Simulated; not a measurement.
# Direct or indirect: As2Pt (Pa-3)

Space group Pa-3 (No. 205). a = 5.966 Å, b = 5.966 Å, c = 5.966 Å, α = 90.00°, β = 90.00°, γ = 90.00°
```csv
atom,site,symmetry,x,y,z
Pt,4a,.-3.,0.0000,0.5000,0.5000
As,8c,.3.,0.3830,0.1170,0.8830
```

Method: PBE, independent particles, without spin-orbit coupling, line width 0.1 eV (Gaussian). The band structure gives a fundamental gap of 0.31 eV. The spectrum of vertical transitions near the edge:

| E (eV) | Im ε, E ∥ xyz |
| --- | --- |
| 0.00 | 0.00 |
| 0.12 | 0.00 |
| 0.24 | 0.00 |
| 0.36 | 0.00 |
| 0.48 | 0.00 |
| 0.60 | 0.00 |
| 0.72 | 0.00 |
| 0.84 | 0.02 |
| 0.96 | 0.87 |
| 1.08 | 6.72 |
| 1.20 | 15.22 |
| 1.32 | 17.26 |
| 1.44 | 15.34 |
| 1.56 | 16.43 |
| 1.68 | 23.64 |
| 1.80 | 27.44 |
| 1.92 | 25.83 |
| 2.04 | 25.80 |
| 2.16 | 26.74 |
| 2.28 | 28.95 |

Is the gap direct or indirect, and about where do vertical transitions set in?

Indirect, by the band path, whose least direct gap is 1.05 eV. The curves fit this: they stay near zero above 0.31 eV and rise only from about 1.0 eV, though a forbidden direct transition would look alike. Lines are broadened by 0.1 eV, which spreads the edge, and phonons, which would give weak absorption from the fundamental gap up, are left out.

Run times and hardware (PBE, As2Pt, 12 atoms, k-mesh 4×4×4, cutoff 420 eV), all on 8 threads of Arm Neoverse V1, shared host:

| run | dense mesh | wall time |
| --- | --- | --- |
| SCF and bands | – | 7.8 s |
| SCF and optical response | 4×4×4 | 85 s |

[Logs are printed without paths, hosts, clocks, repeated set-up lines and the standing remarks that a program may print on its own settings, such as how far it seeks lower states.]
